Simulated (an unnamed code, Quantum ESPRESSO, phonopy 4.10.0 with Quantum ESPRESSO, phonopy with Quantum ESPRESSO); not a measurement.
# BiBrO (P4/nmm): what a setting does to phonons from forces

Aim: how the phonons of BiBrO (P4/nmm) from displaced cells move with one setting.

Main program and level: Quantum ESPRESSO 7.5; DFT LDA, scalar-relativistic, plane waves, PseudoDojo norm-conserving pseudopotentials (first level).

The database entry behind the starting cell differs from later determinations by our own check (0.1 to 0.3 % short, probably kX units), so it need not match the best structure at ambient conditions.

**1. Set-up**

Symmetry: P4/nmm, No. 129, tetragonal system. The conventional cell has a = 3.916 Å, b = 3.916 Å, c = 8.077 Å, α = 90.00°, β = 90.00°, γ = 90.00°. Nearest to Bi lie 4 O at 2.32 Å and 4 Br at 3.18 Å. Br has 4 Bi at 3.18 Å nearest. O has 4 Bi at 2.32 Å nearest. Farther neighbours and most contacts between anions are not listed.

**2. A probe with smearing**

A cheap run with smearing and empty bands tells whether the crystal has a gap, which sets the smearing width and the k meshes later on.

This step: DFT LDA, scalar-relativistic, plane waves, PAW; PAW set soft_1 (unnamed code).

The input, input.yaml:

```yaml
crystal:
  lattice:
    - [3.916, 0.0, 0.0]
    - [0.0, 3.916, 0.0]
    - [0.0, 0.0, 8.077]
  atoms:
    - { symbol: Bi, position: [0.0, 0.5, 0.154] }
    - { symbol: Bi, position: [0.5, 0.0, 0.846] }
    - { symbol: Br, position: [0.0, 0.5, 0.653] }
    - { symbol: Br, position: [0.5, 0.0, 0.347] }
    - { symbol: O, position: [0.0, 0.0, 0.0] }
    - { symbol: O, position: [0.5, 0.5, 0.0] }
kpoints:
  mp_grid: { grid: [6, 6, 2] }
hamiltonian:
  xc: lda
  pseudopotentials: { kind: paw, paw: { folder: soft_1 }, xc_functional: pbe }
scf:
  occupations: { method: gaussian, width: 0.1 }
output:
  forces: true
  stress: true
  eigenvalues: true
```

Started as:

```console
> dft run input.yaml --threads 4 --pin off --max-ram 9216MiB --backend cpu --events-out ev --progress --plain --runs-dir out
```

Numbers of over 12 decimals in the logs are rounded to 6 here.

What it wrote:

```text
Engine: dft, x86_64-unknown-linux-gnu
Pseudopotentials: kind: paw
Pseudopotential: Bi, paw, valence charge 15, recommended cutoff 420 eV (normal), soft_1/Bi.paw
Pseudopotential: Br, paw, valence charge 7, recommended cutoff 420 eV (normal), soft_1/Br.paw
Pseudopotential: O, paw, valence charge 6, recommended cutoff 420 eV (normal), soft_1/O.paw
Functional definition: SPW92
  exchange = slater_x
  correlation = pw_c
Crystal: 6 atoms, lattice volume = 123.861 Å³
Basis set: ecut = 420 eV, 2419 PW (Γ)
Bands: 34, of which v1, the nominal top of the filled ones, is band 28 counted from 1 (27 counted from 0)
Symmetry: 16 space group operations
Space group: P4/nmm (ITA 129), of the structure as read, at distance tolerance 5.0e-5 Å
k-points: 20 of 72
Non-local potential: Bi, projectors of the file, l = 0: 2, l = 1: 2, l = 2: 2, l = 3: 1
Non-local potential: Br, projectors of the file, l = 0: 2, l = 1: 2, l = 2: 2
[...]
atom   1  Bi     0.00000000     0.00000000    -0.06383101
  atom   2  Bi    -0.00000000     0.00000000     0.06383101
  atom   3  Br    -0.00000000     0.00000000     0.19093144
  atom   4  Br     0.00000000     0.00000000    -0.19093144
  atom   5  O      0.00000000     0.00000000    -0.00000000
  atom   6  O      0.00000000     0.00000000     0.00000000
  max |Σ_I F_I| component: 2.78e-17 eV/Å
--- Stress (GPa, compression-positive) ---
       -2.806124       0.000000      -0.000000
        0.000000      -2.806124       0.000000
       -0.000000       0.000000      -2.142555
  P = ⅓ Tr σ = -2.5849 GPa (-25.849 kbar)
--- Band table (eV; the first three rows and the last of 20) ---
  k-point 0: bands = [... 24 lower, 6.2559, 6.5257, 6.5257, 6.5930, 9.5520, 10.4627, 12.1390, 12.1390, ... 1 higher]
  k-point 1: bands = [... 24 lower, 6.3260, 6.8402, 6.8402, 7.1441, 9.3627, 9.6456, 11.9638, 11.9638, ... 1 higher]
  k-point 2: bands = [... 24 lower, 6.5735, 6.6005, 6.9223, 6.9229, 10.4282, 10.8972, 11.6208, 12.0143, ... 1 higher]
  k-point 19: bands = [... 24 lower, 6.1711, 6.1711, 6.2538, 6.2538, 11.2477, 11.2477, 12.5154, 12.5154, ... 1 higher]
[key lines of the parts left out:]
SCF converged after 7 iterations
Free energy (F): -30675.903364 eV
Fermi energy:    8.308176 eV
```

Run time: 2.2 s. Hardware: 4 threads of AMD EPYC 7B13 (Zen 3), shared host; peak memory 0.48 GiB.

Worked out from the results:

- pressure: -2.585 GPa
- gap on the k-mesh: 2.116 eV
- volume per atom: 20.64 Å³

A gap of 2.1 eV opens on this mesh, so the crystal is taken as an insulator; the start stands at -2.6 GPa.

**3. The level's own cell, Quantum ESPRESSO LDA**

A level has its own equilibrium cell, which is sought here. Plane waves with PseudoDojo NC potentials: the basis doesn't move with the atoms and converges with the cutoff.

This step: DFT LDA, scalar-relativistic, plane waves, PseudoDojo norm-conserving pseudopotentials (Quantum ESPRESSO 7.5).

The input, relax.py:

```python
import os
import numpy as np
from ase.io import read, write
from ase.calculators.espresso import Espresso, EspressoProfile
from ase.constraints import FixSymmetry
from ase.optimize import BFGS
from ase.filters import FrechetCellFilter

def calculator(label):
    return Espresso(profile=EspressoProfile(command='mpirun -n 4 pw.x -nk 4', pseudo_dir=os.path.abspath('pseudo')), directory=label,
                    pseudopotentials={'Bi': 'Bi.upf', 'Br': 'Br.upf', 'O': 'O.upf'}, kpts=(6, 6, 4),
                    input_data=dict(ecutwfc=88.0, ecutrho=352.0, occupations='smearing', smearing='gaussian', degauss=0.002, conv_thr=1e-10,
                                    mixing_beta=0.7, electron_maxstep=200, tprnfor=True, tstress=True))

atoms = read('POSCAR')
atoms.set_constraint(FixSymmetry(atoms, symprec=1e-3))
atoms.calc = calculator('relax')
opt = BFGS(FrechetCellFilter(atoms), trajectory='relax.traj')
if not opt.run(fmax=0.002, steps=80):
    raise RuntimeError('relaxation not converged')
print('cell', atoms.cell.cellpar().round(4), 'volume per atom', round(atoms.get_volume() / len(atoms), 4))
```

The input, POSCAR:

```
Bi Br O 
 1.0000000000000000
     3.9159999999999999    0.0000000000000000    0.0000000000000000
     0.0000000000000000    3.9159999999999999    0.0000000000000000
     0.0000000000000000    0.0000000000000000    8.0770000000000000
 Bi  Br  O  
   2   2   2
Direct
  0.0000000000000000  0.4999999999999999  0.1540000000000000
  0.4999999999999999  0.0000000000000000  0.8460000000000000
  0.0000000000000000  0.4999999999999999  0.6530000000000000
  0.4999999999999999  0.0000000000000000  0.3470000000000000
  0.0000000000000000  0.0000000000000000  0.0000000000000000
  0.4999999999999999  0.4999999999999999  0.0000000000000000
```

Started as:

```console
> python relax.py
```

What it wrote:

```text

```

The run was cut off at its time limit.

No relaxed cell came of it, so the runs below take the starting cell.

**4. Atoms to rest in the given cell, Quantum ESPRESSO LDA**

The cell is kept, and the atoms are brought to rest at this level, so that the force constants belong to its own geometry. 

The input, relax.py:

```python
import os
import numpy as np
from ase.io import read, write
from ase.calculators.espresso import Espresso, EspressoProfile
from ase.constraints import FixSymmetry
from ase.optimize import BFGS

def calculator(label):
    return Espresso(profile=EspressoProfile(command='mpirun -n 4 pw.x -nk 4', pseudo_dir=os.path.abspath('pseudo')), directory=label,
                    pseudopotentials={'Bi': 'Bi.upf', 'Br': 'Br.upf', 'O': 'O.upf'}, kpts=(6, 6, 4),
                    input_data=dict(ecutwfc=72.0, ecutrho=288.0, occupations='smearing', smearing='gaussian', degauss=0.002, conv_thr=1e-10,
                                    mixing_beta=0.7, electron_maxstep=200, tprnfor=True, tstress=False))

atoms = read('POSCAR')
atoms.set_constraint(FixSymmetry(atoms, symprec=1e-3))
atoms.calc = calculator('relax')
opt = BFGS(atoms, trajectory='relax.traj')
if not opt.run(fmax=0.002, steps=80):
    raise RuntimeError('relaxation not converged')
print('cell', atoms.cell.cellpar().round(4), 'volume per atom', round(atoms.get_volume() / len(atoms), 4))
```

POSCAR is that of step 3.

Started as:

```console
> python relax.py
```

What it wrote:

```text
[clock times left out]
Step          Energy          fmax
BFGS:    0    -6218.238055        0.186456
BFGS:    1    -6218.239022        0.175435
BFGS:    2    -6218.246586        0.113097
BFGS:    3    -6218.246937        0.091975
BFGS:    4    -6218.247466        0.005411
BFGS:    5    -6218.247469        0.000470
cell [ 3.916  3.916  8.077 90.    90.    90.   ] volume per atom 20.6435
```

The steps of the relaxation:

```csv
step,energy less that of the first step (eV),largest force (eV/Å)
1,0.0000,0.1865
2,-0.0010,0.1754
3,-0.0085,0.1131
4,-0.0089,0.0920
5,-0.0094,0.0054
6,-0.0094,0.0005
```

The atoms that moved most (Å):

```csv
atom,dx,dy,dz,length
Br3,0.000,0.000,0.051,0.051
Br4,0.000,0.000,-0.051,0.051
Bi2,0.000,0.000,0.006,0.006
Bi1,0.000,0.000,-0.006,0.006
```

The relaxed structure:

```
CELL_PARAMETERS angstrom
3.91600 0.00000 0.00000
0.00000 3.91600 0.00000
0.00000 0.00000 8.07700
ATOMIC_POSITIONS crystal
Bi 0.00000 0.50000 0.15325
Bi 0.50000 0.00000 0.84675
Br 0.00000 0.50000 0.65934
Br 0.50000 0.00000 0.34066
O 0.00000 0.00000 0.00000
O 0.50000 0.50000 0.00000
```

The free energy falls by 1.6 meV an atom, and the optimiser's largest gradient ends at 4.7e-4 eV/Å.

**5. Displaced cells, shift 0.001 Å**

At the zone centre all cells move alike, so single atoms of the unit cell are moved, by 0.001 Å along the few directions that symmetry leaves unlike.

The input, forces.py:

```python
import os
import numpy as np
from ase.io import read, write
from ase.calculators.espresso import Espresso, EspressoProfile
from glob import glob

def calculator(label):
    return Espresso(profile=EspressoProfile(command='mpirun -n 4 pw.x -nk 4', pseudo_dir=os.path.abspath('pseudo')), directory=label,
                    pseudopotentials={'Bi': 'Bi.upf', 'Br': 'Br.upf', 'O': 'O.upf'}, kpts=(6, 6, 4),
                    input_data=dict(ecutwfc=72.0, ecutrho=288.0, occupations='smearing', smearing='gaussian', degauss=0.002, conv_thr=1e-10,
                                    mixing_beta=0.7, electron_maxstep=200, tprnfor=True, tstress=False))

forces = []
for name in sorted(glob('POSCAR-*')):
    atoms = read(name, format='vasp')
    atoms.calc = calculator(name.replace('POSCAR', 'disp'))
    forces.append(atoms.get_forces())
    print(name, 'energy', round(atoms.get_potential_energy(), 6), 'eV  largest force', round(float(abs(forces[-1]).max()), 5), 'eV/A', flush=True)
np.save('forces.npy', np.array(forces))
```

The input, POSCAR:

```
Bi Br O 
 1.0000000000000000
     3.9159999999999999    0.0000000000000000    0.0000000000000000
     0.0000000000000000    3.9159999999999999    0.0000000000000000
     0.0000000000000000    0.0000000000000000    8.0770000000000000
 Bi  Br  O  
   2   2   2
Direct
  0.0000000000000000  0.4999999999999999  0.1532528000000000
  0.4999999999999999  0.0000000000000000  0.8467472000000000
  0.0000000000000000  0.4999999999999999  0.6593404000000002
  0.4999999999999999  0.0000000000000000  0.3406596000000000
  0.0000000000000000  0.0000000000000000  0.0000000000000000
  0.4999999999999999  0.4999999999999999  0.0000000000000000
```

The input, displace.py:

```python
import phonopy
from phonopy.interface.calculator import read_crystal_structure, write_supercells_with_displacements

cell, info = read_crystal_structure('POSCAR', interface_mode='vasp')
ph = phonopy.Phonopy(cell, supercell_matrix=[1, 1, 1], primitive_matrix='P')
ph.generate_displacements(distance=0.001)
write_supercells_with_displacements('vasp', ph.supercell, ph.supercells_with_displacements)
ph.save('phonopy_disp.yaml')
print(len(ph.supercells_with_displacements), 'displaced supercells of', len(ph.supercell), 'atoms')
```

Started as:

```console
> python displace.py
> python forces.py
```

What it wrote:

```text
POSCAR-001 energy -6218.247463 eV  largest force 0.01317 eV/A
POSCAR-002 energy -6218.247463 eV  largest force 0.01194 eV/A
POSCAR-003 energy -6218.247467 eV  largest force 0.00337 eV/A
POSCAR-004 energy -6218.247468 eV  largest force 0.00242 eV/A
POSCAR-005 energy -6218.247464 eV  largest force 0.00913 eV/A
POSCAR-006 energy -6218.247464 eV  largest force 0.00913 eV/A
```

The largest force components lie between 0.0024 and 0.013 eV/Å; forces this small want a tight SCF.

**6. Force constants by phonopy, shift 0.001 Å**

Forces over shifts give the constants, symmetry fills in the rest, and the drift of the forces is removed so that the acoustic modes vanish at Γ.

The input, phonons.py:

```python
import numpy as np
import phonopy

ph = phonopy.load('phonopy_disp.yaml', produce_fc=False, is_nac=False)
f = np.load('forces.npy')
ph.forces = f - f.mean(axis=1, keepdims=True)
ph.produce_force_constants()
ph.symmetrize_force_constants()
ph.run_qpoints([[0, 0, 0]])
print('THz', np.round(ph.qpoints.frequencies[0], 3))
ph.set_irreps([0, 0, 0], degeneracy_tolerance=0.05)
ph.show_irreps()
```

Started as:

```console
> python phonons.py
```

What it wrote:

```text
THz [-0.     0.     0.     1.941  1.941  2.157  2.157  2.55   2.55   3.021
  3.173  4.772  8.472  8.472 11.478 12.799 12.799 13.733]

-------------------------------
  Irreducible representations
-------------------------------
q-point: [0. 0. 0.]
Point group: 4/mmm
Point group at q-point: 4/mmm

Original rotation matrices:

     1         2         3         4         5         6
 --------  --------  --------  --------  --------  --------
  1  0  0   0 -1  0  -1  0  0   0  1  0   1  0  0   0 -1  0
  0  1  0   1  0  0   0 -1  0  -1  0  0   0 -1  0  -1  0  0
  0  0  1   0  0  1   0  0  1   0  0  1   0  0 -1   0  0 -1

     7         8         9        10        11        12
 --------  --------  --------  --------  --------  --------
 -1  0  0   0  1  0  -1  0  0   0  1  0   1  0  0   0 -1  0
  0  1  0   1  0  0   0 -1  0  -1  0  0   0  1  0   1  0  0
  0  0 -1   0  0 -1   0  0 -1   0  0 -1   0  0 -1   0  0 -1

    13        14        15        16
 --------  --------  --------  --------
 -1  0  0   0  1  0   1  0  0   0 -1  0
  0  1  0   1  0  0   0 -1  0  -1  0  0
  0  0  1   0  0  1   0  0  1   0  0  1

Transformation matrix:

 1.000  0.000  0.000
 0.000  1.000  0.000
 0.000  0.000  1.000

Rotation matrices after transformation matrix:

     E        C4        C2        C4        C2'      C2''
 --------  --------  --------  --------  --------  --------
  1  0  0   0 -1  0  -1  0  0   0  1  0   1  0  0   0 -1  0
  0  1  0   1  0  0   0 -1  0  -1  0  0   0 -1  0  -1  0  0
  0  0  1   0  0  1   0  0  1   0  0  1   0  0 -1   0  0 -1

    C2'      C2''        i        S4        sgh       S4
 --------  --------  --------  --------  --------  --------
 -1  0  0   0  1  0  -1  0  0   0  1  0   1  0  0   0 -1  0
  0  1  0   1  0  0   0 -1  0  -1  0  0   0  1  0   1  0  0
  0  0 -1   0  0 -1   0  0 -1   0  0 -1   0  0 -1   0  0 -1

    sgv       sgd       sgv       sgd
 --------  --------  --------  --------
 -1  0  0   0  1  0   1  0  0   0 -1  0
  0  1  0   1  0  0   0 -1  0  -1  0  0
  0  0  1   0  0  1   0  0  1   0  0  1

Character table:

  1 (  -0.000): Not found. Try adjusting tolerance value in IRREPS.
    ( 3,   0.0) ( 1,   0.0) ( 1, 180.0) ( 1,   0.0) ( 1, 180.0) ( 1, 180.0)
    ( 1, 180.0) ( 1, 180.0) ( 3, 180.0) ( 1, 180.0) ( 1,   0.0) ( 1, 180.0)
    ( 1,   0.0) ( 1,   0.0) ( 1,   0.0) ( 1,   0.0)

  4 (   1.941): Eu
    ( 2,   0.0) ( 0,   0.0) ( 2, 180.0) ( 0,   0.0) ( 0,   0.0) ( 0,   0.0)
    ( 0,   0.0) ( 0,   0.0) ( 2, 180.0) ( 0,   0.0) ( 2,   0.0) ( 0,   0.0)
    ( 0,   0.0) ( 0,   0.0) ( 0,   0.0) ( 0,   0.0)

  6 (   2.157): Eg
    ( 2,   0.0) ( 0,   0.0) ( 2, 180.0) ( 0,   0.0) ( 0,   0.0) ( 0,   0.0)
    ( 0,   0.0) ( 0,   0.0) ( 2,   0.0) ( 0,   0.0) ( 2, 180.0) ( 0,   0.0)
    ( 0,   0.0) ( 0,   0.0) ( 0,   0.0) ( 0,   0.0)

  8 (   2.550): Eg
    ( 2,   0.0) ( 0,   0.0) ( 2, 180.0) ( 0,   0.0) ( 0,   0.0) ( 0,   0.0)
    ( 0,   0.0) ( 0,   0.0) ( 2,   0.0) ( 0,   0.0) ( 2, 180.0) ( 0,   0.0)
    ( 0,   0.0) ( 0,   0.0) ( 0,   0.0) ( 0,   0.0)

 10 (   3.021): A2u
    ( 1,   0.0) ( 1,   0.0) ( 1,   0.0) ( 1,   0.0) ( 1, 180.0) ( 1, 180.0)
    ( 1, 180.0) ( 1, 180.0) ( 1, 180.0) ( 1, 180.0) ( 1, 180.0) ( 1, 180.0)
    ( 1,   0.0) ( 1,   0.0) ( 1,   0.0) ( 1,   0.0)

 11 (   3.173): A1g
    ( 1,   0.0) ( 1,   0.0) ( 1,   0.0) ( 1,   0.0) ( 1,   0.0) ( 1,   0.0)
    ( 1,   0.0) ( 1,   0.0) ( 1,   0.0) ( 1,   0.0) ( 1,   0.0) ( 1,   0.0)
    ( 1,   0.0) ( 1,   0.0) ( 1,   0.0) ( 1,   0.0)

 12 (   4.772): A1g
    ( 1,   0.0) ( 1,   0.0) ( 1,   0.0) ( 1,   0.0) ( 1,   0.0) ( 1,   0.0)
    ( 1,   0.0) ( 1,   0.0) ( 1,   0.0) ( 1,   0.0) ( 1,   0.0) ( 1,   0.0)
    ( 1,   0.0) ( 1,   0.0) ( 1,   0.0) ( 1,   0.0)

 13 (   8.472): Eu
    ( 2,   0.0) ( 0,   0.0) ( 2, 180.0) ( 0,   0.0) ( 0,   0.0) ( 0,   0.0)
    ( 0,   0.0) ( 0,   0.0) ( 2, 180.0) ( 0,   0.0) ( 2,   0.0) ( 0,   0.0)
    ( 0,   0.0) ( 0,   0.0) ( 0,   0.0) ( 0,   0.0)

 15 (  11.478): B1g
    ( 1,   0.0) ( 1, 180.0) ( 1,   0.0) ( 1, 180.0) ( 1,   0.0) ( 1, 180.0)
    ( 1,   0.0) ( 1, 180.0) ( 1,   0.0) ( 1, 180.0) ( 1,   0.0) ( 1, 180.0)
    ( 1,   0.0) ( 1, 180.0) ( 1,   0.0) ( 1, 180.0)

 16 (  12.799): Eg
    ( 2,   0.0) ( 0,   0.0) ( 2, 180.0) ( 0,   0.0) ( 0,   0.0) ( 0,   0.0)
    ( 0,   0.0) ( 0,   0.0) ( 2,   0.0) ( 0,   0.0) ( 2, 180.0) ( 0,   0.0)
    ( 0,   0.0) ( 0,   0.0) ( 0,   0.0) ( 0,   0.0)

 18 (  13.733): A2u
    ( 1,   0.0) ( 1,   0.0) ( 1,   0.0) ( 1,   0.0) ( 1, 180.0) ( 1, 180.0)
    ( 1, 180.0) ( 1, 180.0) ( 1, 180.0) ( 1, 180.0) ( 1, 180.0) ( 1, 180.0)
    ( 1,   0.0) ( 1,   0.0) ( 1,   0.0) ( 1,   0.0)
```

Numbers from this step:

| Property | Result |
| --- | --- |
| highest optical zone-centre mode (no LO-TO term) | 458.1 cm⁻¹ |
| lowest optical zone-centre mode | 64.76 cm⁻¹ |

No LO-TO term; unit eigenvectors of the mass-weighted matrix. Modes at Γ, with each element's share of the kinetic energy:

```csv
mode,frequency (cm⁻¹),Bi %,Br %,O %
1,0.0,69,26,5
2,0.0,69,26,5
3,0.0,69,26,5
4,64.8,29,71,0
5,64.8,29,71,0
6,72.0,100,0,0
7,72.0,100,0,0
8,85.0,0,100,0
9,85.0,0,100,0
10,100.8,27,73,0
11,105.8,15,85,0
12,159.2,85,15,0
13,282.6,3,3,95
14,282.6,3,3,95
15,382.9,0,0,100
16,426.9,0,0,100
17,426.9,0,0,100
18,458.1,5,1,94
```

Displacements in mode 5 (64.8 cm⁻¹), the largest set to 1:
```
Bi1 -0.39  0.00  0.00
Bi2 -0.39  0.00  0.00
Br3  1.00 -0.01  0.00
Br4  1.00 -0.01  0.00
O5   0.11  0.00  0.00
O6   0.11  0.00  0.00
```

Displacements in mode 18 (458.1 cm⁻¹), the largest set to 1:
```
Bi1  0.00  0.00 -0.06
Bi2  0.00  0.00 -0.06
Br3  0.00  0.00 -0.04
Br4  0.00  0.00 -0.04
O5   0.00  0.00  1.00
O6   0.00  0.00  1.00
```

The lowest optical mode at Γ lies at 65 cm⁻¹.

**7. Relaxing the atoms, Quantum ESPRESSO LDA**

The cell is kept, and the atoms are brought to rest at this level, so that the force constants belong to its own geometry. 

relax.py is that of step 4.

POSCAR is that of step 5.

Started as:

```console
> python relax.py
```

What it wrote:

```text
[clock times left out]
Step          Energy          fmax
BFGS:    0    -6218.247469        0.000471
cell [ 3.916  3.916  8.077 90.    90.    90.   ] volume per atom 20.6435
```

No atom moved by 0.005 Å in the relaxation.

The free energy falls by 0.0 meV an atom, and the optimiser's largest gradient ends at 4.7e-4 eV/Å.

**8. Forces on displaced atoms, shift 0.005 Å**

A small shift can drown in the noise of the forces and a large one picks up anharmonic terms, so the shift is scanned.

forces.py is that of step 5.

POSCAR is that of step 7.

Changes to displace.py since step 5:

```diff
@@ -5,3 +5,3 @@
 ph = phonopy.Phonopy(cell, supercell_matrix=[1, 1, 1], primitive_matrix='P')
-ph.generate_displacements(distance=0.001)
+ph.generate_displacements(distance=0.005)
 write_supercells_with_displacements('vasp', ph.supercell, ph.supercells_with_displacements)
```

Started as:

```console
> python displace.py
> python forces.py
```

What it wrote:

```text
POSCAR-001 energy -6218.247318 eV  largest force 0.06333 eV/A
POSCAR-002 energy -6218.247321 eV  largest force 0.06246 eV/A
POSCAR-003 energy -6218.24743 eV  largest force 0.01501 eV/A
POSCAR-004 energy -6218.247434 eV  largest force 0.01399 eV/A
POSCAR-005 energy -6218.247348 eV  largest force 0.04561 eV/A
POSCAR-006 energy -6218.247348 eV  largest force 0.0457 eV/A
```

The largest force components lie between 0.014 and 0.063 eV/Å.

(Continued in part 2 of 3.)

[Host names and launcher messages were left out of these logs when they were recorded.]

[Logs are printed without paths, hosts, clocks, repeated set-up lines and the standing remarks that a program may print on its own settings, such as how far it seeks lower states.]

[Hosts, paths, dates, database ids (printed as entryN), source tags and the programs' standing remarks are cut or masked in the printed files.]
